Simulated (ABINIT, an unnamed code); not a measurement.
# Cs (Im-3m): phonons and their coupling to the electrons, part 2 of 5

Wanted: the coupling constant λ of Cs (Im-3m) at ambient pressure.

ABINIT 10.8.3; DFT PBE, scalar-relativistic, plane waves, PseudoDojo norm-conserving pseudopotentials.

So far. Step 3 (Ground state): The cell stands at 8.8e-4 GPa, close enough for phonons. Step 4 (Linear response at Γ): With one atom there are acoustic modes alone, which should vanish; they come out at 2.46 cm⁻¹ in size, the error that the sum rule removes later. The relaxed cell has a = 6.157 Å (conventional setting).

### Step 5. Linear response on the mesh

Linear response treats each wavevector of the 4×4×4 mesh in the unit cell; the first-order potentials are kept for the electron-phonon matrix elements.

dfpt_q.abi

```
ndtset 7

# wavevectors
qpt1 0.25 0.0 0.0
qpt2 0.5 0.0 0.0
qpt3 0.25 0.25 0.0
qpt4 0.25 0.25 0.25
qpt5 -0.25 0.25 0.25
qpt6 0.5 0.5 0.25
qpt7 0.5 0.5 0.5

# displacements
getwfk_filepath "gso_WFK"
getwfq_filepath "gso_WFK"
kptopt 3
nqpt 1
rfphon 1
rfatpol 1 1
rfdir 1 1 1
tolvrs 1.0d-10
prtwf 0
prtpot 1

# basis, mesh and filling
ecut 19.0
ngkpt 8 8 8
nshiftk 1
shiftk 0.0 0.0 0.0
istwfk *1
occopt 7
tsmear 0.01
nband 10
nstep 100
diemac 1000000.0
prtebands 0
prtgsr 0

# cell and atoms
acell 3*1.0 Angstrom
rprim 
    -3.078309874 3.078309874 3.078309874
    3.078309874 -3.078309874 3.078309874
    3.078309874 3.078309874 -3.078309874
ntypat 1
znucl 55
natom 1
typat 1
xred 
    0.0 0.0 0.0
pp_dirpath "./pseudo"
pseudos "Cs.upf"
```

Command:

```console
$ OMP_NUM_THREADS=1 mpirun -n 4 abinit dfpt_q.abi > dfpt_q.log
```

Numbers of over 12 decimals in the logs are rounded to 6 here.

dfpt_q.abo, the main output file:

```text
[banners, grids, parts of the stress and lines that vanish by symmetry left out]
- input  file    -> dfpt_q.abi
- output file    -> dfpt_q.abo
- root for input  files -> dfpt_qi
[...]
DATASET    1 : space group Im -3 m (#229); Bravais cI (body-center cubic)
[...]
nfft =       64000          nkpt =         512
[...]
DATASET    2 : space group Im -3 m (#229); Bravais cI (body-center cubic)
[...]
nfft =       64000          nkpt =         512
[...]
DATASET    3 : space group Im -3 m (#229); Bravais cI (body-center cubic)
[...]
nfft =       64000          nkpt =         512
[...]
DATASET    4 : space group Im -3 m (#229); Bravais cI (body-center cubic)
[...]
nfft =       64000          nkpt =         512
[...]
DATASET    5 : space group Im -3 m (#229); Bravais cI (body-center cubic)
[...]
nfft =       64000          nkpt =         512
[...]
DATASET    6 : space group Im -3 m (#229); Bravais cI (body-center cubic)
[...]
nfft =       64000          nkpt =         512
[...]
DATASET    7 : space group Im -3 m (#229); Bravais cI (body-center cubic)
[...]
nfft =       64000          nkpt =         512
[...]
== DATASET  1 ==================================================================
[...]
cutoff_energies: {ecut:  19.0, pawecutdg:  -1.0, }
[...]
Perturbation : displacement of atom   1   along direction   1
[...]
-ETOT  1   1.547467     -1.067E+03 4.593E+00 2.173E+04
 ETOT  2  0.436867     -1.111E+00 3.417E-02 5.373E+03
 ETOT  3  0.289036     -1.478E-01 7.941E-04 1.324E+03
 ETOT  4  0.243809     -4.523E-02 6.395E-05 7.570E+01
 ETOT  5  0.240805     -3.004E-03 5.308E-06 5.116E-01
[...]
At SCF step   15       vres2   =  6.02E-11 < tolvrs=  1.00E-10 =>converged.
[...]
Perturbation : displacement of atom   1   along direction   2
[...]
-ETOT  1  0.611902     -9.866E+02 4.587E+00 3.096E+01
[...]
At SCF step   14       vres2   =  1.09E-11 < tolvrs=  1.00E-10 =>converged.
[...]
Phonon wavevector (reduced coordinates) :  0.25000  0.00000  0.00000
 Phonon energies in Hartree :
[...]
Phonon frequencies in cm-1    :
-  5.465391E+00  1.545614E+01  2.423849E+01
[...]
== DATASET  2 ==================================================================
[...]
cutoff_energies: {ecut:  19.0, pawecutdg:  -1.0, }
[...]
- 55.00000   9.00000  171031                  znucl, zion, pspdat
[...]
Perturbation : displacement of atom   1   along direction   1
[...]
-ETOT  1   1.125905     -1.027E+03 4.590E+00 2.189E+01
[...]
ETOT 11  0.546853     -1.046E-11 6.680E-14 1.366E-10
 ETOT 12  0.546853     -8.640E-12 2.887E-15 1.125E-11
 At SCF step   12       vres2   =  1.13E-11 < tolvrs=  1.00E-10 =>converged.
[...]
Phonon wavevector (reduced coordinates) :  0.50000  0.50000  0.50000
 Phonon energies in Hartree :
[...]
Phonon frequencies in cm-1    :
-  3.272624E+01  3.272624E+01  3.272624E+01
[...]
fcart7     0.0000000000E+00  0.0000000000E+00  0.0000000000E+00
       
================================================================================
```

This step gave:

```yaml
lowest_mode_on_the_q_mesh_acoustic_ones_at_the_zone_centre_apart: 5.47 cm⁻¹
```

Frequencies (cm⁻¹) before the sum rule at the irreducible wavevectors but Γ, which is solved apart; negative means imaginary. Frequencies by wavevector:

| q (fractions) | star | mode 1 | mode 2 | mode 3 |
| --- | --- | --- | --- | --- |
| 0.25 0 0 | 12 | 5.47 | 15.46 | 24.24 |
| 0.5 0 0 | 6 | 7.31 | 21.85 | 35.19 |
| 0.25 0.25 0 | 24 | 13.32 | 24.41 | 32.03 |
| 0.25 0.25 0.25 | 2 | 26.17 | 26.17 | 26.17 |
| -0.25 0.25 0.25 | 6 | 22.35 | 22.35 | 24.35 |
| 0.5 0.5 0.25 | 12 | 22.52 | 27.73 | 33.82 |
| 0.5 0.5 0.5 | 1 | 32.73 | 32.73 | 32.73 |

### Step 6. Dispersion

anaddb transforms the dynamical matrices to force constants and back along the path; points of the mesh come back as solved, but for the sum rule and, in polar crystals, the LO-TO term at Γ; the rest is interpolation.

anaddb.abi

```
ddb_filepath "all_DDB"
output_file "anaddb.abo"
outdata_prefix "anaddb"
ifcflag 1
ngqpt 4 4 4
nqshft 1
q1shft 0.0 0.0 0.0
asr 1
chneut 0
dipdip 0
dipquad 0
quadquad 0
enunit 0
eivec 0
nph1l 62
qph1l 
    0.0 0.0 0.0 1.0
    0.05 -0.05 0.05 1.0
    0.1 -0.1 0.1 1.0
    0.15 -0.15 0.15 1.0
    0.2 -0.2 0.2 1.0
    0.25 -0.25 0.25 1.0
    0.3 -0.3 0.3 1.0
    0.35 -0.35 0.35 1.0
    0.4 -0.4 0.4 1.0
    0.45 -0.45 0.45 1.0
    0.5 -0.5 0.5 1.0
    0.45 -0.45 0.5 1.0
    0.4 -0.4 0.5 1.0
    0.35 -0.35 0.5 1.0
    0.3 -0.3 0.5 1.0
    0.25 -0.25 0.5 1.0
    0.2 -0.2 0.5 1.0
    0.15 -0.15 0.5 1.0
    0.1 -0.1 0.5 1.0
    0.05 -0.05 0.5 1.0
    0.0 0.0 0.5 1.0
    0.0 0.0 0.45 1.0
    0.0 0.0 0.4 1.0
    0.0 0.0 0.35 1.0
    0.0 0.0 0.3 1.0
    0.0 0.0 0.25 1.0
    0.0 0.0 0.2 1.0
    0.0 0.0 0.15 1.0
    0.0 0.0 0.1 1.0
    0.0 0.0 0.05 1.0
    0.0 0.0 0.0 1.0
    0.025 0.025 0.025 1.0
    0.05 0.05 0.05 1.0
    0.075 0.075 0.075 1.0
    0.1 0.1 0.1 1.0
    0.125 0.125 0.125 1.0
    0.15 0.15 0.15 1.0
    0.175 0.175 0.175 1.0
    0.2 0.2 0.2 1.0
    0.225 0.225 0.225 1.0
    0.25 0.25 0.25 1.0
    0.275 0.175 0.275 1.0
    0.3 0.1 0.3 1.0
    0.325 0.025 0.325 1.0
    0.35 -0.05 0.35 1.0
    0.375 -0.125 0.375 1.0
    0.4 -0.2 0.4 1.0
    0.425 -0.275 0.425 1.0
    0.45 -0.35 0.45 1.0
    0.475 -0.425 0.475 1.0
    0.5 -0.5 0.5 1.0
    0.25 0.25 0.25 1.0
    0.225 0.225 0.275 1.0
    0.2 0.2 0.3 1.0
    0.175 0.175 0.325 1.0
    0.15 0.15 0.35 1.0
    0.125 0.125 0.375 1.0
    0.1 0.1 0.4 1.0
    0.075 0.075 0.425 1.0
    0.05 0.05 0.45 1.0
    0.025 0.025 0.475 1.0
    0.0 0.0 0.5 1.0
```

mrgddb.in

```
all_DDB
merged
8
dfpt_gammao_DDB
dfpt_qo_DS1_DDB
dfpt_qo_DS2_DDB
dfpt_qo_DS3_DDB
dfpt_qo_DS4_DDB
dfpt_qo_DS5_DDB
dfpt_qo_DS6_DDB
dfpt_qo_DS7_DDB
```

Command:

```console
$ mrgddb < mrgddb.in > mrgddb.log
$ OMP_NUM_THREADS=1 anaddb anaddb.abi > anaddb.log
```

anaddb.abo, the main output file:

```text
[banners, grids, parts of the stress and lines that vanish by symmetry left out]
-outvars_anaddb: echo values of input variables ----------------------

 Flags :
[...]
Phonon wavevector (reduced coordinates) :  0.00000  0.00000  0.00000
 Phonon energies in Hartree :
[...]
Phonon frequencies in cm-1    :
-  0.000000E+00  0.000000E+00  0.000000E+00
[...]
Phonon wavevector (reduced coordinates) :  0.05000 -0.05000  0.05000
 Phonon energies in Hartree :
[...]
Phonon frequencies in cm-1    :
-  4.710651E+00  4.710651E+00  5.772255E+00
[...]
Phonon wavevector (reduced coordinates) :  0.10000 -0.10000  0.10000
 Phonon energies in Hartree :
[...]
Phonon frequencies in cm-1    :
-  9.377507E+00  9.377507E+00  1.127349E+01
[...]
Phonon wavevector (reduced coordinates) :  0.15000 -0.15000  0.15000
 Phonon energies in Hartree :
[...]
Phonon frequencies in cm-1    :
-  1.392635E+01  1.392635E+01  1.627089E+01
  Phonon wavevector (reduced coordinates) :  0.20000 -0.20000  0.20000
 Phonon energies in Hartree :
[...]
Phonon frequencies in cm-1    :
-  1.824734E+01  1.824734E+01  2.060796E+01
  Phonon wavevector (reduced coordinates) :  0.25000 -0.25000  0.25000
 Phonon energies in Hartree :
[...]
Phonon frequencies in cm-1    :
-  2.221394E+01  2.221394E+01  2.422850E+01
  Phonon wavevector (reduced coordinates) :  0.30000 -0.30000  0.30000
 Phonon energies in Hartree :
[...]
Phonon frequencies in cm-1    :
-  2.570332E+01  2.570332E+01  2.716362E+01
  Phonon wavevector (reduced coordinates) :  0.35000 -0.35000  0.35000
 Phonon energies in Hartree :
[...]
Phonon frequencies in cm-1    :
-  2.860046E+01  2.860046E+01  2.947539E+01
  Phonon wavevector (reduced coordinates) :  0.40000 -0.40000  0.40000
 Phonon energies in Hartree :
[...]
Phonon frequencies in cm-1    :
-  3.079125E+01  3.079125E+01  3.118869E+01
  Phonon wavevector (reduced coordinates) :  0.45000 -0.45000  0.45000
 Phonon energies in Hartree :
[...]
Phonon frequencies in cm-1    :
-  3.216449E+01  3.216449E+01  3.226399E+01
  Phonon wavevector (reduced coordinates) :  0.50000 -0.50000  0.50000
 Phonon energies in Hartree :
[...]
Phonon frequencies in cm-1    :
-  3.263338E+01  3.263338E+01  3.263338E+01
  Phonon wavevector (reduced coordinates) :  0.45000 -0.45000  0.50000
 Phonon energies in Hartree :
[...]
Phonon frequencies in cm-1    :
-  3.216740E+01  3.239899E+01  3.267981E+01
  Phonon wavevector (reduced coordinates) :  0.40000 -0.40000  0.50000
 Phonon energies in Hartree :
[...]
Phonon frequencies in cm-1    :
-  3.080003E+01  3.171393E+01  3.281917E+01
  Phonon wavevector (reduced coordinates) :  0.35000 -0.35000  0.50000
 Phonon energies in Hartree :
[...]
Phonon frequencies in cm-1    :
-  2.861923E+01  3.063043E+01  3.304949E+01
[...]
Phonon wavevector (reduced coordinates) :  0.17500  0.17500  0.32500
 Phonon energies in Hartree :
[...]
Phonon frequencies in cm-1    :
-  1.999633E+01  2.525587E+01  3.068301E+01
  Phonon wavevector (reduced coordinates) :  0.15000  0.15000  0.35000
 Phonon energies in Hartree :
[...]
Phonon frequencies in cm-1    :
-  1.775039E+01  2.469256E+01  3.186562E+01
  Phonon wavevector (reduced coordinates) :  0.12500  0.12500  0.37500
 Phonon energies in Hartree :
[...]
Phonon frequencies in cm-1    :
-  1.544551E+01  2.404146E+01  3.286218E+01
  Phonon wavevector (reduced coordinates) :  0.10000  0.10000  0.40000
 Phonon energies in Hartree :
[...]
Phonon frequencies in cm-1    :
-  1.313676E+01  2.336007E+01  3.367303E+01
  Phonon wavevector (reduced coordinates) :  0.07500  0.07500  0.42500
 Phonon energies in Hartree :
[...]
Phonon frequencies in cm-1    :
-  1.091216E+01  2.271712E+01  3.429993E+01
  Phonon wavevector (reduced coordinates) :  0.05000  0.05000  0.45000
 Phonon energies in Hartree :
[...]
Phonon frequencies in cm-1    :
-  8.925743E+00  2.218620E+01  3.474526E+01
  Phonon wavevector (reduced coordinates) :  0.02500  0.02500  0.47500
 Phonon energies in Hartree :
[...]
Phonon frequencies in cm-1    :
-  7.452534E+00  2.183500E+01  3.501135E+01
  Phonon wavevector (reduced coordinates) :  0.00000  0.00000  0.50000
 Phonon energies in Hartree :
[...]
Phonon frequencies in cm-1    :
-  6.885913E+00  2.171203E+01  3.509984E+01
-
```

Numbers from this step:

```
lowest frequency on the path : 0 cm⁻¹
```

Anaddb. The phonon branches at the labelled points (cm⁻¹):

| point | branch 1 | branch 2 | branch 3 |
| --- | --- | --- | --- |
| Γ | 0 | 0 | 0 |
| halfway | 22 | 22 | 24 |
| H | 33 | 33 | 33 |
| halfway | 22 | 28 | 34 |
| N | 7 | 22 | 35 |
| halfway | 5 | 15 | 24 |
| Γ | 0 | 0 | 0 |
| halfway | 14 | 14 | 28 |
| P | 26 | 26 | 26 |
| halfway | 17 | 31 | 31 |
| H | 33 | 33 | 33 |
| jump to P | 26 | 26 | 26 |
| halfway | 15 | 24 | 33 |
| N | 7 | 22 | 35 |

The phonon branches as a text plot (rows in cm⁻¹):

```
     34 |                ******                               ***
     33 |          ******      *                        ***
     31 |         *   *         *            **      *** *   *
     30 |        *     *                    *      **   *   *
     29 |        *     **                  *   *  *        *
     27 |       *        *                       *
     26 |       *       * *                     *      *   **
     24 |     **                 *        *    *           * *
     23 |     **         * **                    *            **
     21 |    *               ***              *       *         *
     20 |                       * *          *              *
     18 |    *            *              *        *          *
     17 |   *                               *        *
     15 |                        * *               *
     14 |   *                              *        *
     12 |                         *     *                     *
     11 |  *               *        *     *
     10 |  *                       *                           *
      8 |                   *            *                      *
      7 |                    ****   *  *
      5 | *                      *   *  *
      4 |                         ** *
      2 |                           *  *
      1 |*                           **
         Γ           H       N        Γ         P        H|P    N
```

All branches are real along the path.

### Step 7. Sums over the zone

Sums over the zone need many more wavevectors than were solved, so the interpolation is sampled on a dense mesh.

anaddb.abi

```
ddb_filepath "all_DDB"
output_file "anaddb.abo"
outdata_prefix "anaddb"
ifcflag 1
ngqpt 4 4 4
nqshft 1
q1shft 0.0 0.0 0.0
asr 1
chneut 0
dipdip 0
dipquad 0
quadquad 0
prtdos 2
ng2qpt 10 10 10
dosdeltae 4.5563e-06
ntemper 11
temperinc 100.0
tempermin 0.0
```

Command:

```console
$ OMP_NUM_THREADS=1 anaddb anaddb.abi > anaddb.log
```

anaddb.abo, the main output file:

```text
[banners, grids, parts of the stress and lines that vanish by symmetry left out]
-outvars_anaddb: echo values of input variables ----------------------

 Flags :
     ifcflag         1
 Miscellaneous information :
         asr         1
      chneut         0
 Interatomic Force Constants Inputs :
      dipdip         0
     dipquad         0
    quadquad         0
      ifcana         0
      ifcout         0
 Description of grid 1 :
        brav         1
       ngqpt         4         4         4
      nqshft         1
      q1shft
                     0.00000000E+00  0.00000000E+00  0.00000000E+00
 Phonon DOS information :
   dosdeltae  4.55630000E-06
    dossmear  4.55633525E-06
 Description of grid 2 (Fourier interp. or BZ sampling):
      ng2qpt        10        10        10
      ngrids         4
      q2shft         0.00000000E+00  0.00000000E+00  0.00000000E+00

================================================================================

 read the DDB information and perform some checks

  ==== Info on the Cryst% object ====
 Real(R)+Recip(G) space primitive vectors, cartesian coordinates (Bohr,Bohr^-1):
 R(1)= -5.8171626  5.8171626  5.8171626  G(1)=  0.0000000  0.0859526  0.0859526
 R(2)=  5.8171626 -5.8171626  5.8171626  G(2)=  0.0859526  0.0000000  0.0859526
 R(3)=  5.8171626  5.8171626 -5.8171626  G(3)=  0.0859526  0.0859526  0.0000000
 Unit cell volume ucvol=  7.8739672E+02 bohr^3
 Angles (23,13,12)=  1.09471221E+02  1.09471221E+02  1.09471221E+02 degrees
 Time-reversal symmetry is present
 Reduced atomic positions [iatom, xred, symbol]:
    1)    0.0000000  0.0000000  0.0000000  Cs

 DDB file with 8 blocks has been read.

================================================================================

 Calculation of the interatomic forces

       Homogeneous q point set in the B.Z.
 Grid q points  :       64
  1)   0.00000000E+00  0.00000000E+00  0.00000000E+00
  2)   2.50000000E-01  0.00000000E+00  0.00000000E+00
  3)   5.00000000E-01  0.00000000E+00  0.00000000E+00
  4)  -2.50000000E-01  0.00000000E+00  0.00000000E+00
  5)   0.00000000E+00  2.50000000E-01  0.00000000E+00
  6)   2.50000000E-01  2.50000000E-01  0.00000000E+00
  7)   5.00000000E-01  2.50000000E-01  0.00000000E+00
  8)  -2.50000000E-01  2.50000000E-01  0.00000000E+00
  9)   0.00000000E+00  5.00000000E-01  0.00000000E+00
 10)   2.50000000E-01  5.00000000E-01  0.00000000E+00
 11)   5.00000000E-01  5.00000000E-01  0.00000000E+00
 12)  -2.50000000E-01  5.00000000E-01  0.00000000E+00
 13)   0.00000000E+00 -2.50000000E-01  0.00000000E+00
 14)   2.50000000E-01 -2.50000000E-01  0.00000000E+00
[...]
58)   2.50000000E-01  5.00000000E-01 -2.50000000E-01
 59)   5.00000000E-01  5.00000000E-01 -2.50000000E-01
 60)  -2.50000000E-01  5.00000000E-01 -2.50000000E-01
 61)   0.00000000E+00 -2.50000000E-01 -2.50000000E-01
 62)   2.50000000E-01 -2.50000000E-01 -2.50000000E-01
 63)   5.00000000E-01 -2.50000000E-01 -2.50000000E-01
 64)  -2.50000000E-01 -2.50000000E-01 -2.50000000E-01

 The interatomic forces have been obtained

================================================================================

 Calculation of phonon density of states

 Average speed of sound partial sums:     0.3696303242E-03 (at units)
-                                   =           0.8086 [km/s]

 Debye frequency from partial sums:     0.1560223138E-03 (Ha)
-                                 =     0.1026577509E+01 (THz)
-Debye temperature from partial sums:     0.4926795000E+02 (K)

 Average speed of sound:     0.2253464682E-03 (at units)
-                      =           0.4930 [km/s]

 Debye frequency from DOS:     0.9511956969E-04 (Ha)
-                        =     0.6258567032E+00 (THz)
-Debye temperature from DOS:     0.3003638448E+02 (K)

-
```

Numbers from this step:

| Item | Value |
| --- | --- |
| share of modes beyond 3i cm⁻¹ on the dense interpolated mesh | 0 |
| zero-point energy per atom | 4.13 meV |
| heat capacity at 300 K | 24.92 J/(mol atoms K) |
| vibrational entropy at 300 K | 82.88 J/(mol atoms K) |

The phonon density of states has structure finer than the step of the table below, so its rows give means over 2.5 cm⁻¹, whole bins alone (the curve runs from -30 to 65 cm⁻¹). Peaks (cm⁻¹: height): 14.00: 0.116, 22.00: 0.133, 32.00: 0.235.

Tetrahedra. Phonon density of states against wavenumber; means over each step:

| wavenumber (cm⁻¹) | phonon density of states (1/cm⁻¹/cell) |
| --- | --- |
| -2.5 | 0 |
| 0.0 | 3.0e-4 |
| 2.5 | 0.00320 |
| 5.0 | 0.0112 |
| 7.5 | 0.0407 |
| 10.0 | 0.0788 |
| 12.5 | 0.101 |
| 15.0 | 0.101 |
| 17.5 | 0.0813 |
| 20.0 | 0.0944 |
| 22.5 | 0.124 |
| 25.0 | 0.120 |
| 27.5 | 0.0994 |
| 30.0 | 0.116 |
| 32.5 | 0.188 |
| 35.0 | 0.0324 |
| 37.5 | 0 |

Harmonic thermodynamic functions per atom, summed over the density of states scaled to three modes an atom; melting is ignored. Thermodynamic functions:

| T (K) | F_vib (meV/atom) | S (J/mol-atom/K) | C_V (J/mol-atom/K) |
| --- | --- | --- | --- |
| 0 | 4.13 | 0 | 0 |
| 50 | -6.61 | 38.65 | 24.01 |
| 100 | -31.51 | 55.58 | 24.7 |
| 200 | -99.04 | 72.78 | 24.88 |
| 300 | -180.1 | 82.88 | 24.92 |
| 400 | -269.8 | 90.05 | 24.93 |
| 500 | -366.2 | 95.61 | 24.93 |
| 600 | -467.7 | 100.2 | 24.94 |
| 700 | -573.5 | 104 | 24.94 |
| 800 | -683.1 | 107.3 | 24.94 |
| 900 | -795.9 | 110.3 | 24.94 |
| 1000 | -911.5 | 112.9 | 24.94 |

At 300 K the heat capacity has reached 100 % of the Dulong-Petit value.

### Step 8. Levels on a dense mesh

The coupling is a sum over pairs of states at the Fermi level and needs a much denser mesh than the density does.

nscf.abi

```
# bands on a dense mesh
iscf -2
getden_filepath "gso_DEN"
tolwfr 1.0d-16
nbdbuf 2
prtwf 1

# basis, mesh and filling
ecut 19.0
ngkpt 16 16 16
nshiftk 1
shiftk 0.0 0.0 0.0
istwfk *1
occopt 7
tsmear 0.01
nband 10
nstep 100
diemac 1000000.0
prtebands 0
prtgsr 0

# cell and atoms
acell 3*1.0 Angstrom
rprim 
    -3.078309874 3.078309874 3.078309874
    3.078309874 -3.078309874 3.078309874
    3.078309874 3.078309874 -3.078309874
ntypat 1
znucl 55
natom 1
typat 1
xred 
    0.0 0.0 0.0
pp_dirpath "./pseudo"
pseudos "Cs.upf"
```

Command:

```console
$ OMP_NUM_THREADS=1 mpirun -n 4 abinit nscf.abi > nscf.log
```

nscf.abo, the main output file:

```text
[banners, grids, parts of the stress and lines that vanish by symmetry left out]
- input  file    -> nscf.abi
- output file    -> nscf.abo
- root for input  files -> nscfi
[...]
Symmetries : space group Im -3 m (#229); Bravais cI (body-center cubic)
[...]
mpw =        3151          nfft =       64000          nkpt =         145
[...]
== DATASET  1 ==================================================================
[...]
cutoff_energies: {ecut:  19.0, pawecutdg:  -1.0, }
[...]
-outvars: echo values of variables after computation
            acell      1.8897261259E+00  1.8897261259E+00  1.8897261259E+00 Bohr
================================================================================
```

[end of part 2 of 5]

[Host names and launcher messages were left out of these logs when they were recorded.]

[Logs are printed without paths, hosts, clocks, repeated set-up lines and the standing remarks that a program may print on its own settings, such as how far it seeks lower states.]

[Hosts, paths, dates, database ids (printed as entryN), source tags and the programs' standing remarks are cut or masked in the printed files.]
